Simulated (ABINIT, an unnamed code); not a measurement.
# Quasiparticle gap of WO3 (Pm-3m) in ABINIT, part 2 of 3

How does a plane-wave GW calculation on WO3 (Pm-3m) run from the first input to the gap?

ABINIT 10.8.3; LDA and many-body steps on it, plane waves. Known limits of the many-body steps: not at the basis limit; no spin-orbit coupling; coarse k mesh.

So far. Step 2 (Ground state): The gap is indirect, with the least direct gap 1.06 eV higher.

## (3) Bands along the symmetry lines

Level of this step: DFT, LDA, plane waves, norm-conserving pseudopotentials (ABINIT).

Levels along a band path, at the cheap level, show where the edges lie and whether the meshes to come will hold them.

run.abi reads:

```
acell 3*1.0 Angstrom
rprim 
  3.806204750000 0.000000000000 0.000000000000
  0.000000000000 3.806204750000 0.000000000000
  0.000000000000 0.000000000000 3.806204750000
ntypat 2
znucl 74 8
natom 4
typat 1 2 2 2
xred 
  0.000000000000 0.000000000000 0.000000000000
  0.000000000000 0.000000000000 0.500000000000
  0.000000000000 0.500000000000 0.000000000000
  0.500000000000 0.000000000000 0.000000000000
pp_dirpath "pseudos"
pseudos "W.upf, O.upf"
ecut 36
iscf -2
irdden 1
kptopt 0
nkpt 50
kpt 
  0.00000000 0.00000000 0.00000000
  0.00000000 0.06250000 0.00000000
  0.00000000 0.12500000 0.00000000
  0.00000000 0.18750000 0.00000000
  0.00000000 0.25000000 0.00000000
  0.00000000 0.31250000 0.00000000
  0.00000000 0.37500000 0.00000000
  0.00000000 0.43750000 0.00000000
  0.00000000 0.50000000 0.00000000
  0.06250000 0.50000000 0.00000000
  0.12500000 0.50000000 0.00000000
  0.18750000 0.50000000 0.00000000
  0.25000000 0.50000000 0.00000000
  0.31250000 0.50000000 0.00000000
  0.37500000 0.50000000 0.00000000
  0.43750000 0.50000000 0.00000000
  0.50000000 0.50000000 0.00000000
  0.43750000 0.43750000 0.00000000
  0.37500000 0.37500000 0.00000000
  0.31250000 0.31250000 0.00000000
  0.25000000 0.25000000 0.00000000
  0.18750000 0.18750000 0.00000000
  0.12500000 0.12500000 0.00000000
  0.06250000 0.06250000 0.00000000
  0.00000000 0.00000000 0.00000000
  0.06250000 0.06250000 0.06250000
  0.12500000 0.12500000 0.12500000
  0.18750000 0.18750000 0.18750000
  0.25000000 0.25000000 0.25000000
  0.31250000 0.31250000 0.31250000
  0.37500000 0.37500000 0.37500000
  0.43750000 0.43750000 0.43750000
  0.50000000 0.50000000 0.50000000
  0.43750000 0.50000000 0.43750000
  0.37500000 0.50000000 0.37500000
  0.31250000 0.50000000 0.31250000
  0.25000000 0.50000000 0.25000000
  0.18750000 0.50000000 0.18750000
  0.12500000 0.50000000 0.12500000
  0.06250000 0.50000000 0.06250000
  0.00000000 0.50000000 0.00000000
  0.50000000 0.50000000 0.50000000
  0.50000000 0.50000000 0.43750000
  0.50000000 0.50000000 0.37500000
  0.50000000 0.50000000 0.31250000
  0.50000000 0.50000000 0.25000000
  0.50000000 0.50000000 0.18750000
  0.50000000 0.50000000 0.12500000
  0.50000000 0.50000000 0.06250000
  0.50000000 0.50000000 0.00000000
istwfk *1
nband 23
nbdbuf 2
tolwfr 1e-08
nstep 40
prtwf 0
prtvol 0
indata_prefix "in"
outdata_prefix "out"
tmpdata_prefix "tmp"
```

On the command line:

```sh
OMP_NUM_THREADS=1 mpirun -n 4 abinit run.abi > log
```

Numbers of over 12 decimals in the logs are rounded to 6 here.

The program printed:

```text
.Version 10.8.3 of ABINIT. v10.8.2 released Aug 2026.

 Symmetries : space group Pm -3 m (#221); Bravais cP (primitive cubic)
[... echo of the input left out ...]
== DATASET  1 ==================================================================
-   mpi_nproc: 4, omp_nthreads: 1 (-1 if OMP is not activated)

--- !DatasetInfo
iteration_state: {dtset: 1, }
dimensions: {natom: 4, nkpt: 50, mband: 23, nsppol: 1, nspinor: 1, nspden: 1, mpw: 3887, }
cutoff_energies: {ecut:  36.0, pawecutdg:  -1.0, }
electrons: {nelect:   3.20000000E+01, charge:   0.00000000E+00, occopt:   1.00000000E+00, tsmear:   1.00000000E-02, }

 Real(R)+Recip(G) space primitive vectors, cartesian coordinates (Bohr,Bohr^-1):
 R(1)=  7.1926846  0.0000000  0.0000000  G(1)=  0.1390301  0.0000000  0.0000000
 R(2)=  0.0000000  7.1926846  0.0000000  G(2)=  0.0000000  0.1390301  0.0000000
 R(3)=  0.0000000  0.0000000  7.1926846  G(3)=  0.0000000  0.0000000  0.1390301
 Unit cell volume ucvol=  3.7211146E+02 bohr^3
 Angles (23,13,12)=  9.00000000E+01  9.00000000E+01  9.00000000E+01 degrees

 getcut: wavevector=  0.0000  0.0000  0.0000  ngfft=  40  40  40
         ecut(hartree)=     36.000   => boxcut(ratio)=   2.05898

--- Pseudopotential description ------------------------------------------------
- W Generated using ONCVPSP code by D. R. Hamann
- 74.00000  14.00000  180309                  znucl, zion, pspdat
12 -1012 3 -1 1380                            pspcod,pspxc,lmax,lloc,mmax
     nproj     2     2     2     2
  pspatm : epsatm=   11.27607432
         --- l  ekb(1:nproj) -->
             0   13.067706    1.861453
             1    9.142164    1.419943
             2    4.508223    0.515609
[...]
pspatm: atomic psp has been read  and splines computed

- O Generated using ONCVPSP code by D. R. Hamann
-  8.00000   6.00000  201201                  znucl, zion, pspdat
12 -1012 2 -1 926                             pspcod,pspxc,lmax,lloc,mmax
     nproj     2     2     1     0
  pspatm : epsatm=    6.27558587
         --- l  ekb(1:nproj) -->
[...]
2   -1.033686
 pspatm: atomic psp has been read  and splines computed

--------------------------------------------------------------------------------

================================================================================
 prteigrs : about to open file out_EIG
 Non-SCF case, kpt    1 (  0.00000  0.00000  0.00000), residuals and eigenvalues=
  6.89E-09  1.75E-09  2.44E-09  5.13E-09  6.73E-09  2.33E-09  5.49E-09  2.55E-09
  4.71E-09  6.33E-09  3.96E-09  5.61E-09  6.54E-09  2.21E-09  6.02E-09  5.72E-09
  2.36E-09  4.82E-09  8.48E-09  9.26E-09  4.60E-09  3.34E-09  5.64E-05
 -2.6210E+00 -1.3049E+00 -1.3049E+00 -1.3049E+00 -5.3834E-01 -5.0744E-01
 -5.0744E-01  1.2308E-02  1.2308E-02  1.2308E-02  8.4199E-02  8.4199E-02
  8.4199E-02  8.8370E-02  8.8370E-02  8.8370E-02  1.4724E-01  1.4724E-01
[...]
3.2730E-01  3.9790E-01  5.0385E-01  5.7394E-01  5.7397E-01
 Non-SCF case, kpt   50 (  0.50000  0.50000  0.00000), residuals and eigenvalues=
[...]
-4.5975E-01 -1.3641E-01 -1.2532E-01 -7.6231E-02 -2.3487E-03 -2.3487E-03
  4.4301E-02  5.6534E-02  5.6534E-02  1.2705E-01  2.7753E-01  2.7753E-01
  3.2727E-01  3.8839E-01  5.0678E-01  5.7263E-01  5.7269E-01

--- !ResultsGS
iteration_state: {dtset: 1, }
comment   : Summary of ground state results
lattice_vectors:
- [  7.1926846,   0.0000000,   0.0000000, ]
- [  0.0000000,   7.1926846,   0.0000000, ]
- [  0.0000000,   0.0000000,   7.1926846, ]
lattice_lengths: [   7.19268,    7.19268,    7.19268, ]
lattice_angles: [ 90.000,  90.000,  90.000, ] # degrees, (23, 13, 12)
lattice_volume:   3.7211146E+02
convergence: {deltae:  0.000E+00, res2:  0.000E+00, residm:  9.983E-09, diffor:  0.000E+00, }
etotal    :  -1.25525933E+02
entropy   :   0.00000000E+00
fermie    :   1.27486584E-01
cartesian_stress_tensor: null
pressure_GPa: null
xred      :
- [  0.0000E+00,   0.0000E+00,   0.0000E+00,  W]
- [  0.0000E+00,   0.0000E+00,   5.0000E-01,  O]
- [  0.0000E+00,   5.0000E-01,   0.0000E+00,  O]
- [  5.0000E-01,   0.0000E+00,   0.0000E+00,  O]
cartesian_forces: null
force_length_stats: {min: null, max: null, mean: null, }

 Integrated electronic density in atomic spheres:
 ------------------------------------------------
 Atom  Sphere_radius  Integrated_density
[...]
================================================================================

 ----iterations are completed or convergence reached----

 Mean square residual over all n,k,spin=   52.411E-10; max=  99.826E-10
 reduced coordinates (array xred) for    4 atoms
[...]
0.000000000000      0.500000000000      0.000000000000
       0.500000000000      0.000000000000      0.000000000000

 cartesian coordinates (angstrom) at end:
    1      0.000000     0.000000     0.000000
    2      0.000000     0.000000     1.903102
    3      0.000000     1.903102     0.000000
    4      1.903102     0.000000     0.000000
 length scales=  1.889726125908  1.889726125908  1.889726125908 bohr
              =  1.000000000000  1.000000000000  1.000000000000 angstroms
 prteigrs : about to open file out_EIG
 Eigenvalues (hartree) for nkpt=  50  k points:
 kpt#   1, nband= 23, wtk=  1.00000, kpt=  0.0000  0.0000  0.0000 (reduced coord)
[...]
kpt#   2, nband= 23, wtk=  1.00000, kpt=  0.0000  0.0625  0.0000 (reduced coord)
[...]
kpt#   3, nband= 23, wtk=  1.00000, kpt=  0.0000  0.1250  0.0000 (reduced coord)
[...]
kpt#  49, nband= 23, wtk=  1.00000, kpt=  0.5000  0.5000  0.0625 (reduced coord)
[...]
0.27866    0.27866    0.32730    0.39790    0.50385    0.57394    0.57397
 kpt#  50, nband= 23, wtk=  1.00000, kpt=  0.5000  0.5000  0.0000 (reduced coord)
  -2.62095   -1.30739   -1.30739   -1.30460   -0.51592   -0.45975   -0.45975   -0.13641
  -0.12532   -0.07623   -0.00235   -0.00235    0.04430    0.05653    0.05653    0.12705
   0.27753    0.27753    0.32727    0.38839    0.50678    0.57263    0.57269

== END DATASET(S) ==============================================================
================================================================================

 -outvars: echo values of variables after computation  --------
            nband          23
             nkpt          50
          spgroup         221
 [... the other variables as echoed above ...]

 Calculation completed.
```

This step gave:

- gap: 0.5374 eV
- k of the valence top: 0.5, 0.5, 0.5
- k of the conduction bottom: 0, 0, 0
- least direct gap: 1.602 eV

The gap is 0.537 eV, as in the run before at this level.

The electronic bands at the labelled points (eV, zero at the top of the highest filled band):

```tsv
point	band 13	band 14	band 15	band 16	band 17	band 18	band 19	band 20
Γ	-1.18	-1.06	-1.06	-1.06	0.54	0.54	0.54	5.64
halfway	-2.09	-1.33	-1.09	-1.09	0.57	2.57	2.57	5.65
X	-2.49	-1.48	-1.08	-1.08	0.59	4.06	4.06	5.66
halfway	-2.06	-2.01	-1.68	-0.59	2.59	4.07	4.58	6.79
M	-2.26	-1.93	-1.93	-0.01	4.08	4.08	5.44	7.10
halfway	-1.96	-1.76	-1.70	-0.75	2.49	2.66	3.43	6.60
Γ	-1.18	-1.06	-1.06	-1.06	0.54	0.54	0.54	5.64
halfway	-3.99	-0.92	-0.92	-0.62	3.25	3.54	3.54	8.88
R	-5.44	0.00	0.00	0.00	5.46	5.46	5.46	8.74
halfway	-3.99	-0.81	-0.80	-0.47	3.45	4.52	4.68	9.26
X	-2.49	-1.48	-1.08	-1.08	0.59	4.06	4.06	5.66
jump to R	-5.44	0.00	0.00	0.00	5.46	5.46	5.46	8.74
halfway	-4.76	-0.62	-0.62	-0.01	4.61	4.61	5.45	9.43
M	-2.26	-1.93	-1.93	-0.01	4.08	4.08	5.44	7.10
```

## (4) Empty states on the mesh, 4×4×4 mesh, 113 bands

The sums over transitions need many empty states on a uniform mesh; this step solves for them.

run.abi reads:

```
acell 3*1.0 Angstrom
rprim 
  3.806204750000 0.000000000000 0.000000000000
  0.000000000000 3.806204750000 0.000000000000
  0.000000000000 0.000000000000 3.806204750000
ntypat 2
znucl 74 8
natom 4
typat 1 2 2 2
xred 
  0.000000000000 0.000000000000 0.000000000000
  0.000000000000 0.000000000000 0.500000000000
  0.000000000000 0.500000000000 0.000000000000
  0.500000000000 0.000000000000 0.000000000000
pp_dirpath "pseudos"
pseudos "W.upf, O.upf"
ecut 36
ngkpt 4 4 4
nshiftk 1
shiftk 0 0 0
kptopt 1
chksymbreak 0
irdden 1
istwfk *1
nband 113
prtvol 0
optdriver 6
gwr_task "HDIAGO"
paral_kgb 0
occopt 1
indata_prefix "in"
outdata_prefix "out"
tmpdata_prefix "tmp"
```

The program printed:

```text
[banner, memory and clock lines left out]
.Version 10.8.3 of ABINIT. v10.8.2 released Aug 2026.

 Symmetries : space group Pm -3 m (#221); Bravais cP (primitive cubic)
[... echo of the input left out ...]
== DATASET  1 ==================================================================
-   mpi_nproc: 4, omp_nthreads: 1 (-1 if OMP is not activated)

--- !DatasetInfo
iteration_state: {dtset: 1, }
dimensions: {natom: 4, nkpt: 10, mband: 113, nsppol: 1, nspinor: 1, nspden: 1, mpw: 3887, }
cutoff_energies: {ecut:  36.0, pawecutdg:  -1.0, }
electrons: {nelect:   3.20000000E+01, charge:   0.00000000E+00, occopt:   1.00000000E+00, tsmear:   1.00000000E-02, }

.Using double precision arithmetic; gwpc =  8

- Reading GS density from: in_DEN

--- Pseudopotential description ------------------------------------------------
- W Generated using ONCVPSP code by D. R. Hamann
- 74.00000  14.00000  180309                  znucl, zion, pspdat
12 -1012 3 -1 1380                            pspcod,pspxc,lmax,lloc,mmax
     nproj     2     2     2     2
  pspatm : epsatm=   11.27607432
         --- l  ekb(1:nproj) -->
             0   13.067706    1.861453
             1    9.142164    1.419943
             2    4.508223    0.515609
             3   39.053655    1.175392
 pspatm: atomic psp has been read  and splines computed

- O Generated using ONCVPSP code by D. R. Hamann
-  8.00000   6.00000  201201                  znucl, zion, pspdat
12 -1012 2 -1 926                             pspcod,pspxc,lmax,lloc,mmax
     nproj     2     2     1     0
  pspatm : epsatm=    6.27558587
         --- l  ekb(1:nproj) -->
             0    6.026028    0.816167
             1   -4.798959   -1.172522
             2   -1.033686
 pspatm: atomic psp has been read  and splines computed

   9.63290622E+02                                ecore*ucvol(ha*bohr**3)

 Total charge density [el/Bohr^3]
)     Maximum=    9.3561E-01  at reduced coord.    0.5000    0.9500    0.9500
)     Minimum=    3.4363E-04  at reduced coord.    0.5000    0.5000    0.5000
   Integrated=    3.2000E+01

 === KS gaps after direct diagonalization ===
 Indirect band gap semiconductor
 Fundamental gap:     0.538 (eV)
   VBM:     3.469 (eV) at k: [ 5.0000E-01,  5.0000E-01,  5.0000E-01]
   CBM:     4.007 (eV) at k: [ 0.0000E+00,  0.0000E+00,  0.0000E+00]
 Direct gap:         1.602 (eV) at k: [ 0.0000E+00,  0.0000E+00,  0.0000E+00]

== END DATASET(S) ==============================================================

 -outvars: echo values of variables after computation  --------
           etotal      0.0000000000E+00
            nband         113
             nkpt          10
          spgroup         221
 [... the other variables as echoed above ...]

 Calculation completed.
```

This step gave:

```yaml
gap: 0.5376 eV
k_of_the_valence_top: 0.5, 0.5, 0.5
k_of_the_conduction_bottom: 0, 0, 0
least_direct_gap: 1.602 eV
k_points_computed: 10
lowest_point_of_the_top_converged_band_above_the_valence_top: 71.9921 eV
```

On this mesh the gap is 0.538 eV.

## (5) Screening, 4×4×4 mesh, 105 bands, screening to 176.9 eV

The RPA dielectric matrix is built and inverted for each q.

This step: RPA screening on LDA, plane waves, norm-conserving pseudopotentials.

Edit run.abi of step 4 so:

```diff
@@ -22,10 +22,11 @@
 chksymbreak 0
-irdden 1
 istwfk *1
-nband 113
-prtvol 0
-optdriver 6
-gwr_task "HDIAGO"
-paral_kgb 0
 occopt 1
+irdwfk 1
+optdriver 3
+nband 105
+ecuteps 6.5
+inclvkb 2
+awtr 1
+symchi 1
 indata_prefix "in"
```

The program printed:

```text
.Version 10.8.3 of ABINIT. v10.8.2 released Aug 2026.

 Symmetries : space group Pm -3 m (#221); Bravais cP (primitive cubic)
[... echo of the input left out ...]
== DATASET  1 ==================================================================
-   mpi_nproc: 4, omp_nthreads: 1 (-1 if OMP is not activated)

--- !DatasetInfo
iteration_state: {dtset: 1, }
dimensions: {natom: 4, nkpt: 10, mband: 105, nsppol: 1, nspinor: 1, nspden: 1, mpw: 3887, }
cutoff_energies: {ecut:  36.0, pawecutdg:  -1.0, }
electrons: {nelect:   3.20000000E+01, charge:   0.00000000E+00, occopt:   1.00000000E+00, tsmear:   1.00000000E-02, }

 SCREENING: Calculation of the susceptibility and dielectric matrices

 Based on a program developped by R.W. Godby, V. Olevano, G. Onida, and L. Reining.
 Incorporated in ABINIT by V. Olevano, G.-M. Rignanese, and M. Torrent.
.Using double precision arithmetic ; gwpc =  8

[... cell and pseudopotentials left out ...]
--------------------------------------------------------------------------------

 ==== K-mesh for the wavefunctions ====
 Number of points in the irreducible wedge :    10
[... list of points left out ...]
 Together with 48 symmetry operations and time-reversal symmetry
 yields    64 points in the full Brillouin Zone.

 ==== Q-mesh for the screening function ====
 Number of points in the irreducible wedge :    10
[... list of points left out ...]
 Together with 48 symmetry operations and time-reversal symmetry
 yields    64 points in the full Brillouin Zone.

 setmesh: FFT mesh size selected  =    27x   27x   27
          total number of points  =        19683

 vcoul_init : cutoff-mode = AUXILIARY_FUNCTION
 q-points for optical limit:   1
     1)      0.000010    0.000020    0.000030

- screening: taking advantage of time-reversal symmetry
- Maximum band index for partially occupied states nbvw = 16
- Remaining bands to be divided among processors   nbcw = 89
- Number of bands treated by each node ~22

 Number of electrons calculated from density =   32.0000; Expected =   32.0000
 average of density, n =  0.085996
 r_s =    1.4054
 omega_plasma =   28.2875 [eV]

 calculating chi0 at frequencies [eV] :
  1    0.000000E+00    0.000000E+00
  2    0.000000E+00    2.828747E+01

--------------------------------------------------------------------------------
  q-point number  1        q = ( 0.000000, 0.000000, 0.000000) [r.l.u.]
--------------------------------------------------------------------------------
[... chi0 elements left out ...]
 For q-point:  0.000010 0.000020 0.000030
  dielectric constant =  16.5312
  dielectric constant without local fields =  17.2669

  Average fulfillment of the sum rule on Im[epsilon] for q-point    1 :     66.70  [%]
[... wings left out ...]
  q-point number  2        q = ( 0.250000, 0.000000, 0.000000) [r.l.u.]
--------------------------------------------------------------------------------
[... chi0 elements left out ...]
  Average fulfillment of the sum rule on Im[epsilon] for q-point    2 :     81.59  [%]

 [... 8 further q-points ...]
```

This step gave:

```
ε∞ with local fields, on this mesh, along the program's q direction : 16.53
the same without local fields                                       : 17.27
plasma frequency                                                    : 28.29 eV
plane waves in the screening matrix                                 : 305
```

Local fields lower ε∞ by 4 %. On a Γ-centred mesh this coarse the value itself is usually too large, while a short band sum pulls it down.

[end of part 2 of 3]

[Paths, hosts, dates, memory and timing lines, banners, echoed tables and standing remarks are left out of the program output.]

[Logs are printed without paths, hosts, clocks, repeated set-up lines and the standing remarks that a program may print on its own settings, such as how far it seeks lower states.]

[Runs of the session that timed out or met a known fault of the program may be left out.]

[Hosts, paths, dates, database ids (printed as entryN), source tags and the programs' standing remarks are cut or masked in the printed files.]

[G0W0 gaps are taken among the corrected bands and points alone; a level outside them can change the order at an edge.]

[Where the unnamed code stands beside ABINIT at settings called matched, ABINIT's density can come from a denser mesh and the files from another edition; pairs whose starting gaps differed by over 0.03 eV were left out, so agreement reads better than it is.]
